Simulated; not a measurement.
## Magnetocrystalline anisotropy of GdCo5

Wanted: the anisotropy energy of GdCo5 on more than one mesh.

Program: an electronic-structure code. Level of theory: LDA with U = 6 eV on Gd f; plane-wave spin-polarised DFT, collinear, default PAW files, self-consistent single point. Results are calculated unless marked as measured.

**1. The starting structure**

Symmetry: P6/mmm, No. 191, hexagonal system. Conventional cell: a = 4.960 Å, b = 4.960 Å, c = 3.989 Å, α = 90.00°, β = 90.00°, γ = 120.00°. Gd has 18 Co at 2.86 to 3.18 Å nearest. Nearest to Co lie 8 Co at 2.46 to 2.48 Å and 4 Gd at 3.18 Å. Nearest to Co lie 9 Co at 2.46 to 2.86 Å and 3 Gd at 2.86 Å. Farther neighbours are not listed.

Structure file:

```cif
data_structure
_symmetry_space_group_name_H-M 'P 1'
_symmetry_Int_Tables_number 1
_cell_length_a 4.9600
_cell_length_b 4.9600
_cell_length_c 3.9890
_cell_angle_alpha 90.000
_cell_angle_beta 90.000
_cell_angle_gamma 120.000
_cell_volume 84.99
loop_
_atom_site_label
_atom_site_type_symbol
_atom_site_fract_x
_atom_site_fract_y
_atom_site_fract_z
_atom_site_occupancy
Gd1 Gd 0.00000 0.00000 0.00000 1
Co2 Co 0.50000 0.00000 0.50000 1
Co3 Co 0.50000 0.50000 0.50000 1
Co4 Co 0.00000 0.50000 0.50000 1
Co5 Co 0.33333 0.66667 0.00000 1
Co6 Co 0.66667 0.33333 0.00000 1
```

**2. The magnetic state**

The anisotropy is taken about the ferrimagnetic state from the start «ferro ++++++», the lowest with moments of 1 typed order that finished (3 did not); other orders were not tried. Wavevectors q are in fractions of the reciprocal vectors of the smallest cell of the crystal, not of the conventional one.

Contents of input.yaml:

```yaml
crystal:
  lattice:
    - [4.96, 0.0, 0.0]
    - [-2.48, 4.2954860028, 0.0]
    - [0.0, 0.0, 3.989]
  atoms:
    - { symbol: Gd, position: [0.0, 0.0, 0.0], spin: 7.0 }
    - { symbol: Co, position: [0.5, 0.0, 0.5], spin: 2.0 }
    - { symbol: Co, position: [0.5, 0.5, 0.5], spin: 2.0 }
    - { symbol: Co, position: [0.0, 0.5, 0.5], spin: 2.0 }
    - { symbol: Co, position: [0.3333333333, 0.6666666667, 0.0], spin: 2.0 }
    - { symbol: Co, position: [0.6666666667, 0.3333333333, 0.0], spin: 2.0 }
magnetization:
  spin_polarized: true
kpoints:
  mp_grid: { grid: [8, 8, 8] }
hamiltonian:
  xc: lda
  hubbard: { sites: [{ species: Gd, l: f, u_eff: 6.0 }] }
scf:
  occupations: { method: fermi_dirac, width: 0.15 }
checkpoint:
  write: ground.run
  compress: false
  write_wavefunctions: false
  write_every: 100000
```

Launch:

```console
dft run input.yaml --threads 4 --pin off --max-ram 8192MiB --backend cpu --events-out ev --progress --plain --runs-dir out
```

Numbers of over 12 decimals in the logs are rounded to 6 here.

Output:

```text
Gd: projections on atomic orbitals take those of the free atom [Kr 4d10] 4f7 5s2 5p6 5d1 6s2, of charge +0.00 (hamiltonian.pseudopotentials.projection_atoms); the dataset's partial waves leave at most 2.5e-4 of an orbital's norm unspanned inside its sphere
Co: projections on atomic orbitals take those of the free atom [Ne] 3s2 3p6 3d7 4s2, of charge +0.00 (hamiltonian.pseudopotentials.projection_atoms); the dataset's partial waves leave at most 1.4e-6 of an orbital's norm unspanned inside its sphere
band count auto-derived: 73 (N_el = 103.0; filled up to band 52; 72 by the electrons, moments and atoms)
Engine: dft, aarch64-unknown-linux-gnu
Pseudopotentials: kind: paw
Pseudopotential: Gd, paw, valence charge 18, recommended cutoff 420 eV (normal), Gd.paw
Pseudopotential: Co, paw, valence charge 17, recommended cutoff 420 eV (normal), Co.paw
Functional definition: SPW92
  exchange = slater_x
  correlation = pw_c
Crystal: 6 atoms, lattice volume = 84.988 Å³
Basis set: ecut = 420 eV, 1675 PW (Γ)
Bands: 73, of which v1, the nominal top of the filled ones, is band 52 counted from 1 (51 counted from 0)
Symmetry: 24 space group operations
Space group: P6/mmm (ITA 191), of the structure as read, at distance tolerance 4.4e-5 Å
Magnetic group: BNS 191.233 (UNI 1463), of the structure as read, at distance tolerance 4.4e-5 Å
k-points: 50 of 512
Non-local potential: Gd, projectors of the file, l = 0: 3, l = 1: 2, l = 2: 2, l = 3: 3
Non-local potential: Co, projectors of the file, l = 0: 3, l = 1: 2, l = 2: 3, l = 3: 1
PAW form: soft (Blöchl's): semilocal exchange-correlation on the pseudo side does not see the compensation charge
PAW frozen core: Gd, regenerated for the run's functional, and the local potential with it (the file was generated under x = pbe(κ = 0.804, μ = 0.219515), c = pbe(β = 0.066725))
PAW frozen core: Co, regenerated for the run's functional, and the local potential with it (the file was generated under x = pbe(κ = 0.804, μ = 0.219515), c = pbe(β = 0.066725))
PAW one-centre angular grid: Gd, 590 points (default); XC on 64 Gauss nodes
PAW one-centre angular grid: Co, 590 points (default); XC on 64 Gauss nodes
Initial density: superposition of atomic densities (chi_scale 0.1, normalization cell, long waves kept (reshape's long-wave potential 0.00 eV rms))
Starting moments: Σ|m| = 10 μB on 5 of 6 sites
Initial wavefunctions: pseudopotential atomic-orbital guess
Functional: x = slater, c = lda
SCF iter   1: F=—  HF=-34441.217026 eV  |F-HF|=—  |Δ(HF+E_count)|=         —  Δρ=8.23e-2 (↑8.23e-2 ↓7.74e-2)  dr2=1.12e1  dr2_m=9.20e-1  M=14.781 μB ∫|m|=15.010 μB  β_m=0.30  ethr=3.10e-3  ⟨swp⟩=5.5  Hψ=23026  notcnv=0  defer=81
preconditioner: auto → Kerker (q_TF=auto, 2.817 Å⁻¹)  [metal: Δε(μ)=0.001 eV  Ē_g=9.554 eV  σ=0.150 eV  W_gap=0.00  n_scr=26 (ndim 8)  ℏωp=31.5 eV  f_vac=0.000  D(μ)=8.71/eV (n_scr^D=130)]
spin=Collinear: Kerker preconditioning applied to the charge; magnetization (m = ρ↑ − ρ↓) channel mixes plain (no charge-response kernel on spin).
SCF iter   2: F=—  HF=-34440.772890 eV  |F-HF|=—  |Δ(HF+E_count)|=   4.44e-1  Δρ=1.09e-1 (↑3.36e-2 ↓1.09e-1)  dr2=1.21e1  dr2_m=1.80e0  M=14.322 μB ∫|m|=14.662 μB  β_m=0.27  ethr=3.10e-3  ⟨swp⟩=2.4  Hψ=12915  notcnv=0  defer=1
SCF iter   3: F=—  HF=-34440.774794 eV  |F-HF|=—  |Δ(HF+E_count)|=   1.90e-3  Δρ=9.87e-2 (↑3.32e-2 ↓9.87e-2)  dr2=1.05e1  dr2_m=1.59e0  M=14.184 μB ∫|m|=14.512 μB  β_m=0.22  ethr=3.10e-3  ⟨swp⟩=2.1  Hψ=11129  notcnv=0
SCF iter   4: F=—  HF=-34440.584988 eV  |F-HF|=—  |Δ(HF+E_count)|=   1.90e-1  Δρ=3.12e-2 (↑2.32e-2 ↓3.12e-2)  dr2=1.02e0  dr2_m=3.67e-1  M=14.230 μB ∫|m|=14.594 μB  β_m=0.11  ethr=3.10e-3  ⟨swp⟩=2.0  Hψ=9193  notcnv=0
[...]
spin=Collinear: Kerker preconditioning applied to the charge; magnetization (m = ρ↑ − ρ↓) channel mixes plain (no charge-response kernel on spin).
[...]
SCF iter  16: F=—  HF=-34440.939792 eV  |F-HF|=—  |Δ(HF+E_count)|=   9.43e-4  Δρ=3.59e-3 (↑3.59e-3 ↓8.83e-4)  dr2=1.02e-2  dr2_m=2.54e-3  M=0.331 μB ∫|m|=15.102 μB  β_m=0.80  ethr=4.85e-5  ⟨swp⟩=2.0  Hψ=10071  notcnv=0  defer=170
SCF iter  17: F=—  HF=-34440.939432 eV  |F-HF|=—  |Δ(HF+E_count)|=   3.60e-4  Δρ=8.21e-4 (↑8.21e-4 ↓3.75e-4)  dr2=1.01e-3  dr2_m=6.40e-5  M=0.299 μB ∫|m|=15.146 μB  β_m=0.77  ethr=9.90e-6  ⟨swp⟩=1.1  Hψ=7700  notcnv=0  defer=156
SCF iter  18: F=—  HF=-34440.939379 eV  |F-HF|=—  |Δ(HF+E_count)|=   5.28e-5  Δρ=5.74e-4 (↑5.74e-4 ↓2.35e-4)  dr2=4.69e-4  dr2_m=2.80e-5  M=0.299 μB ∫|m|=15.145 μB  β_m=0.80  ethr=9.79e-7  ⟨swp⟩=1.5  Hψ=7727  notcnv=0  defer=155
SCF iter  19: F=—  HF=-34440.939365 eV  |F-HF|=—  |Δ(HF+E_count)|=   1.39e-5  Δρ=2.51e-4 (↑2.51e-4 ↓5.14e-5)  dr2=4.56e-5  dr2_m=1.27e-5  M=0.299 μB ∫|m|=15.143 μB  β_m=0.77  ethr=4.55e-7  ⟨swp⟩=1.0  Hψ=7300  notcnv=0  defer=155
SCF iter  20: F=—  HF=-34440.939371 eV  |F-HF|=—  |Δ(HF+E_count)|=   5.49e-6  Δρ=5.25e-4 (↑5.25e-4 ↓9.19e-5)  dr2=2.87e-4  dr2_m=3.71e-5  M=0.298 μB ∫|m|=15.143 μB  β_m=0.77  ethr=4.43e-8  ⟨swp⟩=1.6  Hψ=7919  notcnv=0  defer=155
SCF iter  21: F=—  HF=-34440.939365 eV  |F-HF|=—  |Δ(HF+E_count)|=   5.23e-6  Δρ=1.47e-4 (↑1.47e-4 ↓8.13e-5)  dr2=3.01e-5  dr2_m=9.98e-7  M=0.299 μB ∫|m|=15.142 μB  β_m=0.62  ethr=4.43e-8  ⟨swp⟩=1.6  Hψ=8205  notcnv=0  defer=155
SCF iter  22: F=—  HF=-34440.939362 eV  |F-HF|=—  |Δ(HF+E_count)|=   3.51e-6  Δρ=5.29e-5 (↑5.29e-5 ↓1.59e-5)  dr2=3.71e-6  dr2_m=2.89e-7  M=0.299 μB ∫|m|=15.142 μB  β_m=0.75  ethr=2.92e-8  ⟨swp⟩=1.4  Hψ=8157  notcnv=0  defer=155
SCF iter  23: F=—  HF=-34440.939362 eV  |F-HF|=—  |Δ(HF+E_count)|=   1.12e-7  Δρ=3.77e-5 (↑3.77e-5 ↓8.61e-6)  dr2=1.49e-6  dr2_m=1.87e-7  M=0.299 μB ∫|m|=15.142 μB  β_m=0.88  ethr=3.60e-9  ⟨swp⟩=1.0  Hψ=7301  notcnv=0  defer=155
SCF iter  24: F=—  HF=-34440.939362 eV  |F-HF|=—  |Δ(HF+E_count)|=   3.98e-8  Δρ=1.65e-5 (↑1.65e-5 ↓5.96e-6)  dr2=3.79e-7  dr2_m=2.48e-8  M=0.299 μB ∫|m|=15.142 μB  β_m=0.73  ethr=1.45e-9  ⟨swp⟩=1.0  Hψ=7013  notcnv=0  defer=155
SCF iter  25: F=-34440.939362 eV  HF=-34440.939362 eV  |F-HF|=1.79e-8  |Δ(HF+E_count)|=   1.62e-8  Δρ=4.04e-6 (↑4.04e-6 ↓1.78e-6)  dr2=2.01e-8  dr2_m=2.76e-9  M=0.299 μB ∫|m|=15.142 μB  ethr=9.71e-11  ⟨swp⟩=1.6  Hψ=15979  notcnv=0
SCF 1 converged in 25 iterations: F = -34440.939362 eV  dr2 = 2.01e-8
[...]
WARN: the starting moments were not kept: 5 of 6 ended reversed and 1 kept their direction, counting a site from 0.1 μB. The largest reversed, site 2 (counted from 0, in the order of the report's site_moments_mub), started with +2.0 μB and closes at -1.5e0 μB in its sphere. The net magnetisation is 2.9e-1 μB in size, at most 0.1 of the 17 μB that the starting moments add up to as vectors. The SCF closed on another ma [...]
SCF converged after 36 iterations (11 of them in the search for the orbital order of the open f shells)
Magnetization: 0.2991 μB (51.6496 up, 51.3504 down)
Absolute magnetization: 15.1421 μB (∫|ρ↑−ρ↓|, with the PAW one-centre terms)
Spin contamination: 6.2621 ħ² per cell (⟨S²⟩ above its minimum at these occupations)
Per-site moments (μB) at R_I (Å): [(7.162110, 1.181259), (-1.482224, 1.012783), (-1.482224, 1.012783), (-1.482224, 1.012783), (-1.476276, 1.012783), (-1.476276, 1.012783)]
Free energy (F): -34440.939362 eV
Harris-Foulkes:  -34440.939362 eV  (|F-HF|=1.79e-8)
Internal energy: -34440.264386 eV  (E = F + TS)
E sigma→0 (E₀):  -34440.601874 eV
Entropy (-TS):   -0.674976 eV (-112.496 meV/atom)
Fermi energy:    16.133517 eV
--- Per-component energies (eV) ---
  E_band       = -1382.397269
  E_kinetic    = 2676.101324
  E_local      = -18026.614781  (includes V_loc(G=0)·N_el)
  E_nonlocal   = 2589.634314
  E_hartree    = 7615.081982
  E_xc         = -1018.732574
  E_vxc        = -1274.606626  (∫ρ·V_xc dr)
  E_hubbard    = 0.097566  (on-site DFT+U / exact-exchange correction)
  E_vhub       = -20.874052  (the Hubbard potential's part of the band-sum identity)
  E_paw        = -13508.046796  (= ΣΔE_a)
  E_vpaw       = -2556.212656  (= ΣTr[D̂ρ^β])
  E_aug_tail   = 0.000162  (compensation charges beyond the density's cutoff)
  E_ewald      = -14771.155869
  E_core_change = 3.370286  (= ΣΔE_core)
  E_smearing   = -0.674976  (= −TS)
  E_closure    = -0.000000  (closes the sum)
  Σ components = -34440.939362   (vs F -34440.939362, Δ=0.00e0)
Occupation matrices written to <dir>
```

Wall time 62 s (4 threads of Arm Neoverse V1, shared host); peak memory 1 GiB.

In the SCF lines HF is the Harris–Foulkes energy and dr2 the Hartree energy of the density residual, in eV; the loop may stop once dr2 is under the threshold and the program's other checks hold. Hψ counts applications of the Hamiltonian.

Site moment by atom:

| atom | site moment (μB) |
| --- | --- |
| Gd1 | 7.16 |
| Co2 | -1.48 |
| Co3 | -1.48 |
| Co4 | -1.48 |
| Co5 | -1.48 |
| Co6 | -1.48 |

**3. Anisotropy on a 10×10×10 mesh**

Without spin–orbit coupling the computed energy does not depend on the moments' direction. This run adds it in second variation and turns the moments along several directions.

Contents of input.yaml:

```yaml
crystal:
  lattice:
    - [4.96, 0.0, 0.0]
    - [-2.48, 4.2954860028, 0.0]
    - [0.0, 0.0, 3.989]
  atoms:
    - { symbol: Gd, position: [0.0, 0.0, 0.0], spin: 7.2 }
    - { symbol: Co, position: [0.5, 0.0, 0.5], spin: -1.5 }
    - { symbol: Co, position: [0.5, 0.5, 0.5], spin: -1.5 }
    - { symbol: Co, position: [0.0, 0.5, 0.5], spin: -1.5 }
    - { symbol: Co, position: [0.3333333333, 0.6666666667, 0.0], spin: -1.5 }
    - { symbol: Co, position: [0.6666666667, 0.3333333333, 0.0], spin: -1.5 }
magnetization:
  spin_polarized: true
kpoints:
  mp_grid: { grid: [8, 8, 8] }
hamiltonian:
  xc: lda
  hubbard: { sites: [{ species: Gd, l: f, u_eff: 6.0 }] }
scf:
  occupations: { method: fermi_dirac, width: 0.15 }
  lower_state_search: "off"
output:
  eigenstates:
    nscf_kmesh: { grid: [10, 10, 10] }
    top_band: c156
    magnetocrystalline_anisotropy: {}
checkpoint:
  read: ground.run
```

Output:

```text
Warning: checkpoint.read: spin seed differs: saved …, current …; the loaded state replaces the seed-built initial guess (but the starting_ns of a DFT+U solve that opens without the state's occupation matrices), so the run may converge into the producing seed's basin, or, where the symmetry group that follows from this deck's starting moments and starting_ns does not hold the saved magnetisation, lose that magnetisation at its first build. Where atoms have moved since the state was saved, this difference can also decide whether moments are moved with them. A self-consistent run of this deck without the state starts from its starting moments and, under a DFT+U term, its starting_ns
[...]
Crystal: 6 atoms, lattice volume = 84.988 Å³
Basis set: ecut = 420 eV, 1675 PW (Γ)
Bands: 72, of which v1, the nominal top of the filled ones, is band 52 counted from 1 (51 counted from 0)
Symmetry: 24 space group operations
[...]
k-points: 50 of 512
[...]
Stability of the state it starts from, as read at its close in the collinear treatment: not read negative (Ritz values of 1 − χ₀K, real part plus size of imaginary part, from 0.46 to 0.51, by its mixing steps under the symmetry group of the SCF that read it); its run was given moments
[...]
SCF iter   2: F=-34440.939362 eV  HF=-34440.939362 eV  |F-HF|=6.63e-8  |Δ(HF+E_count)|=   3.87e-9  Δρ=7.33e-6 (↑7.33e-6 ↓2.42e-6)  dr2=7.21e-8  dr2_m=4.89e-9  M=0.299 μB ∫|m|=15.142 μB  ethr=1.88e-11  ⟨swp⟩=7.0  Hψ=24482  notcnv=0
SCF 1 converged in 2 iterations: F = -34440.939362 eV  dr2 = 7.21e-8
[...]
NSCF: frozen V_eff on 84 k-points
Magnetocrystalline anisotropy: 0 of 84 k-points coupled
Magnetocrystalline anisotropy: 25 of 84 k-points coupled
[...]
Magnetocrystalline anisotropy: 84 of 84 k-points coupled
WARN: output.eigenstates.magnetocrystalline_anisotropy: its error can be most of it. The directions' energies differ by 7.27e-4 eV, and taking the induced magnetisation to first order in the spin–orbit coupling leaves an estimated error of 4.34e-4 eV. Compare self-consistent runs with magnetization.spin_orbit
SCF converged after 2 iterations
Magnetization: 0.2991 μB (51.6496 up, 51.3504 down)
Absolute magnetization: 15.1421 μB (∫|ρ↑−ρ↓|, with the PAW one-centre terms)
[...]
Per-site moments (μB) at R_I (Å): [(7.162106, 1.181259), (-1.482198, 1.012783), (-1.482198, 1.012783), (-1.482198, 1.012783), (-1.476316, 1.012783), (-1.476316, 1.012783)]
Free energy (F): -34440.939362 eV
[...]
Internal energy: -34440.264388 eV  (E = F + TS)
E sigma→0 (E₀):  -34440.601875 eV
Entropy (-TS):   -0.674974 eV (-112.496 meV/atom)
Fermi energy:    16.133503 eV
[...]
--- Band table (eV; the first three rows and the last of 100) ---
  k-point 0 ↑: bands = [... 48 lower, 15.7703, 16.0579, 16.0579, 16.2688, 16.3626, 16.3626, 17.3498, 17.3498, ... 16 higher]
  k-point 1 ↑: bands = [... 48 lower, 15.9080, 16.0484, 16.0484, 16.2617, 16.3770, 16.3770, 17.0433, 17.0916, ... 16 higher]
  k-point 2 ↑: bands = [... 48 lower, 16.0329, 16.0329, 16.1816, 16.1816, 16.2446, 16.4172, 16.4172, 16.5117, ... 16 higher]
  k-point 49 ↓: bands = [... 48 lower, 15.1341, 15.3712, 15.5795, 16.2373, 16.3955, 17.1842, 17.7885, 19.6052, ... 16 higher]
Occupation matrices written to <dir>
```

Wall time 2.8 min (4 threads); peak memory 1.9 GiB; 11 min of CPU time.

This step gave:

```
free energy                     : -34440.9394 eV
magnetization                   : 0.2991 μB
symmetry operations             : 24
final state                     : ferrimagnetic
electrons in the Hubbard shells : 7.023 electrons
kernel scale                    : 1.008
Goldstone residual              : 0.004979
uniaxial constants K1, K2       : 0.7296, -0.002432 meV
K1, K2 by tetrahedra            : -0.05296, 0.2086 meV
```

(Part 1 of 2 ends here.)

[Logs and program files are shortened in this print: banners, set-up blocks, solver, clock and traceback lines can be left out without a mark of their own.]

[Logs are printed without paths, hosts, clocks, repeated set-up lines and the standing remarks that a program may print on its own settings, such as how far it seeks lower states.]

[Hosts, paths, dates, database ids (printed as entryN), source tags and the programs' standing remarks are cut or masked in the printed files.]

[Where a cell is said to come from a database of computed structures, the database is the Materials Project.]
